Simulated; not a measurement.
# Calculated records

**YbH3 (Fm-3m): the cell at rest**

Symmetry: Fm-3m, No. 225, cubic system. Conventional cell: a = 5.073 Å, b = 5.073 Å, c = 5.073 Å, α = 90.00°, β = 90.00°, γ = 90.00°. Nearest to Yb lie 14 H at 2.20 to 2.54 Å. Nearest to H lie 4 H at 2.20 Å and 4 Yb at 2.20 Å. Nearest to H lie 8 H at 2.20 Å and 6 Yb at 2.54 Å. Farther neighbours are not listed.

```xyz
4
Lattice="0.0000 2.5363 2.5363 2.5363 0.0000 2.5363 2.5363 2.5363 0.0000" Properties=species:S:1:pos:R:3 pbc="T T T"
Yb    0.0000    0.0000    0.0000
H     3.8044    3.8044    3.8044
H     1.2681    1.2681    1.2681
H     2.5363    2.5363    2.5363
```

| Item | Value |
| --- | --- |
| method | DFT PBE, scalar-relativistic, plane waves, PAW |
| program | unnamed code |
| settings of one run | cutoff 420 eV, 16×16×16 k-mesh, Methfessel-Paxton occupations, smearing width 0.2 eV |
| cost | 3 runs, 11 s in all on 8 threads of Intel Xeon Platinum 8259CL at 2.50GHz (Skylake/Cascade Lake), shared host (the runs of this entry) |
| notes | The runs are without spin polarisation, although the cell has an odd electron count. The 4f shell is treated without a U, so valence and screening may be off. Spin-orbit coupling is left out, which can matter for the heavy elements here. |
| space group after relaxation (within 0.01 Å) | Fm-3m |
| lattice constant a | 5.073 Å |
| lattice constant b | 5.073 Å |
| lattice constant c | 5.073 Å |
| volume per atom | 8.16 Å³ |

The forces vanish by symmetry and the pressure is 0.000 GPa, within the tolerances set. The cell now holds 8.16 Å³/atom. The relaxation keeps the symmetry of its start, so it says nothing on stability against lower symmetry.

[Logs are printed without paths, hosts, clocks, repeated set-up lines and the standing remarks that a program may print on its own settings, such as how far it seeks lower states.]

[Hosts, paths, dates, database ids (printed as entryN), source tags and the programs' standing remarks are cut or masked in the printed files.]
